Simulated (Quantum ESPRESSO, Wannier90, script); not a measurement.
# VSe: do exchange couplings predict the energies of magnetic orders?, part 2 of 2

How well do couplings taken about one state of VSe predict the energy of another order?

Quantum ESPRESSO, Wannier90 and TB2J; PBE with U = 3.2 eV on V, plane waves, collinear spins.

So far. Step 2 (Self-consistent run): The run ends ferromagnetic, in the typed pattern.

The database entry behind the starting cell is an old determination (1939), so it need not match the best structure at ambient conditions.

### 8. Order with parallel moments ++

Level of this step: PBE+U plane-wave DFT, collinear spins, PseudoDojo norm-conserving scalar-relativistic potentials (Quantum ESPRESSO).

Each order is converged on its own, with no rigid moments, to test what the couplings predict.

Input file order.in:

```
&control
  calculation = 'scf', prefix = 'w', outdir = './tmp', pseudo_dir = './pseudo'
/
&system
  ibrav = 0, nat = 4, ntyp = 2
  ecutwfc = 73
  occupations = 'smearing', smearing = 'fd', degauss = 0.003675
  nspin = 2
  starting_magnetization(1) = 0.231
/
&electrons
  conv_thr = 1e-07, mixing_beta = 0.25, mixing_mode = 'local-TF', electron_maxstep = 100
/
CELL_PARAMETERS angstrom
 3.58200000 0.00000000 0.00000000
 -1.79100000 3.10210300 0.00000000
 0.00000000 0.00000000 5.99200000
ATOMIC_SPECIES
 V 1.0 V.upf
 Se 1.0 Se.upf
ATOMIC_POSITIONS crystal
 V 0.00000000 0.00000000 0.00000000
 V 0.00000000 0.00000000 0.50000000
 Se 0.33333333 0.66666667 0.25000000
 Se 0.66666667 0.33333333 0.75000000
K_POINTS automatic
 10 10 5 0 0 0
HUBBARD ortho-atomic
 U V-3d 3.2
```

Launch:

```bash
$ OMP_NUM_THREADS=1 mpirun -n 4 pw.x -nk 4 -in order.in > order.out
```

Log:

```text
[excerpt: banner, timings and solver notes left out]
[banner, memory and clock lines left out]
     bravais-lattice index     =            0
     lattice parameter (alat)  =       6.7690  a.u.
     unit-cell volume          =     449.3143 (a.u.)^3
     number of atoms/cell      =            4
     number of atomic types    =            2
     number of electrons       =        58.00
[...]
ewald contribution        =    -495.97508081 Ry
     Hubbard energy            =       0.19416921 Ry
     total magnetization       =     6.00 Bohr mag/cell
     absolute magnetization    =     6.20 Bohr mag/cell
     convergence has been achieved in  13 iterations
     XML data file, charge density, pseudopotentials, collected wavefunctions
                                        0.00s GPU  (    1294 calls)
     Hubbard U routines
     Hubbard U routines
[key lines of the parts left out:]
!    total energy              =    -780.06387042 Ry
the Fermi energy is    15.1172 ev
```

The job ended after 65 s (4 MPI ranks of Intel Xeon Platinum 8375C at 2.90GHz (Ice Lake), shared host; 4.3 min of CPU time).

The typed signs were kept, and the largest moment is 2.52 μB.

### 9. Order antiferro q=(0,0,1/2) +−+−

The next order is run with the same settings on a mesh of roughly like spacing.

Input file order.in:

```
&control
  calculation = 'scf', prefix = 'w', outdir = './tmp', pseudo_dir = './pseudo'
/
&system
  ibrav = 0, nat = 8, ntyp = 3
  ecutwfc = 73
  occupations = 'smearing', smearing = 'fd', degauss = 0.003675
  nspin = 2
  starting_magnetization(1) = 0.231
  starting_magnetization(2) = -0.231
/
&electrons
  conv_thr = 1e-07, mixing_beta = 0.25, mixing_mode = 'local-TF', electron_maxstep = 100
/
CELL_PARAMETERS angstrom
 3.58200000 0.00000000 0.00000000
 -1.79100000 3.10210300 0.00000000
 0.00000000 0.00000000 11.98400000
ATOMIC_SPECIES
 V1 1.0 V.upf
 V2 1.0 V.upf
 Se 1.0 Se.upf
ATOMIC_POSITIONS crystal
 V1 0.00000000 0.00000000 0.00000000
 V2 0.00000000 0.00000000 0.50000000
 V1 0.00000000 0.00000000 0.25000000
 V2 0.00000000 0.00000000 0.75000000
 Se 0.33333333 0.66666667 0.12500000
 Se 0.33333333 0.66666667 0.62500000
 Se 0.66666667 0.33333333 0.37500000
 Se 0.66666667 0.33333333 0.87500000
K_POINTS automatic
 10 10 3 0 0 0
HUBBARD ortho-atomic
 U V1-3d 3.2
 U V2-3d 3.2
```

Log:

```text
[excerpt: banner, timings and solver notes left out]
[banner, memory and clock lines left out]
     bravais-lattice index     =            0
     lattice parameter (alat)  =       6.7690  a.u.
     unit-cell volume          =     898.6285 (a.u.)^3
     number of atoms/cell      =            8
     number of atomic types    =            3
     number of electrons       =       116.00
[...]
ewald contribution        =    -991.95016162 Ry
     Hubbard energy            =       0.39990475 Ry
     total magnetization       =     0.00 Bohr mag/cell
     absolute magnetization    =    12.03 Bohr mag/cell
     convergence has been achieved in  12 iterations
     XML data file, charge density, pseudopotentials, collected wavefunctions
                                        0.00s GPU  (    1008 calls)
     Hubbard U routines
     Hubbard U routines
[key lines of the parts left out:]
!    total energy              =   -1560.14705419 Ry
the Fermi energy is    15.0881 ev
```

Elapsed: 3 min, on 4 MPI ranks.

The typed signs were kept, and the largest moment is 2.48 μB.

### 10. Order antiferro +−

The next order is run with the same settings on a mesh of roughly like spacing.

Input file order.in:

```
&control
  calculation = 'scf', prefix = 'w', outdir = './tmp', pseudo_dir = './pseudo'
/
&system
  ibrav = 0, nat = 4, ntyp = 3
  ecutwfc = 73
  occupations = 'smearing', smearing = 'fd', degauss = 0.003675
  nspin = 2
  starting_magnetization(1) = 0.231
  starting_magnetization(2) = -0.231
/
&electrons
  conv_thr = 1e-07, mixing_beta = 0.25, mixing_mode = 'local-TF', electron_maxstep = 100
/
CELL_PARAMETERS angstrom
 3.58200000 0.00000000 0.00000000
 -1.79100000 3.10210300 0.00000000
 0.00000000 0.00000000 5.99200000
ATOMIC_SPECIES
 V1 1.0 V.upf
 V2 1.0 V.upf
 Se 1.0 Se.upf
ATOMIC_POSITIONS crystal
 V1 0.00000000 0.00000000 0.00000000
 V2 0.00000000 0.00000000 0.50000000
 Se 0.33333333 0.66666667 0.25000000
 Se 0.66666667 0.33333333 0.75000000
K_POINTS automatic
 10 10 5 0 0 0
HUBBARD ortho-atomic
 U V1-3d 3.2
 U V2-3d 3.2
```

Log:

```text
[excerpt: banner, timings and solver notes left out]
[banner, memory and clock lines left out]
     bravais-lattice index     =            0
     lattice parameter (alat)  =       6.7690  a.u.
     unit-cell volume          =     449.3143 (a.u.)^3
     number of atoms/cell      =            4
     number of atomic types    =            3
     number of electrons       =        58.00
[...]
ewald contribution        =    -495.97508081 Ry
     Hubbard energy            =       0.20265173 Ry
     total magnetization       =     0.00 Bohr mag/cell
     absolute magnetization    =     5.89 Bohr mag/cell
     convergence has been achieved in  11 iterations
     XML data file, charge density, pseudopotentials, collected wavefunctions
                                        0.00s GPU  (    1886 calls)
     Hubbard U routines
     Hubbard U routines
[key lines of the parts left out:]
!    total energy              =    -780.08127074 Ry
the Fermi energy is    15.0735 ev
```

Run time: 76 s. Hardware: 4 MPI ranks; 5 min of CPU time.

The typed signs were kept, and the largest moment is 2.45 μB.

### 11. The test

With E = −Σ J e·e over ordered pairs, the couplings give each order's energy by summing J times the product of the signs. Wavevectors q are fractions of the reciprocal vectors of the primitive cell. Both columns are counted from the first order, in meV a magnetic atom.

```csv
order,largest moment (μB),self-consistent,from the couplings
ferro ++,2.52,0.0,0.0
"antiferro q=(0,0,1/2) +−+−",2.48,-65.7,-76.2
antiferro +−,2.45,-118.4,-196.5
```

### 12. Summary of results

```yaml
energy_of_antiferro_q_0_0_1_over_2_above_the_first_order: -65.7 meV self-consistent, -76.2 meV from the couplings
energy_of_antiferro_above_the_first_order: -118.4 meV self-consistent, -196.5 meV from the couplings
```

For antiferro q=(0,0,1/2) +−+− the couplings predict -76.2 meV and the self-consistent runs give -65.7 meV, a ratio of 1.16. For antiferro +− the couplings predict -196.5 meV and the self-consistent runs give -118.4 meV, a ratio of 1.66. Of the orders run, antiferro +− lies lowest. The couplings were taken on one mesh alone. The couplings reach to 7.8 Å, describe small rotations about one state, and rest on the on-site splitting alone; TB2J also has known faults with misplaced Wannier centres. Other orders than these were not tried.

[Logs and program files are shortened in this print: banners, set-up blocks, solver, clock and traceback lines can be left out without a mark of their own.]

[Logs are printed without paths, hosts, clocks, repeated set-up lines and the standing remarks that a program may print on its own settings, such as how far it seeks lower states.]

[Hosts, paths, dates, database ids (printed as entryN), source tags and the programs' standing remarks are cut or masked in the printed files.]

[Where a cell is said to come from a database of computed structures, the database is the Materials Project.]

[Lattice constants of own cells that a recipe calls measured were typed without a cited source.]

[This study's Quantum ESPRESSO runs used version 7.5.]
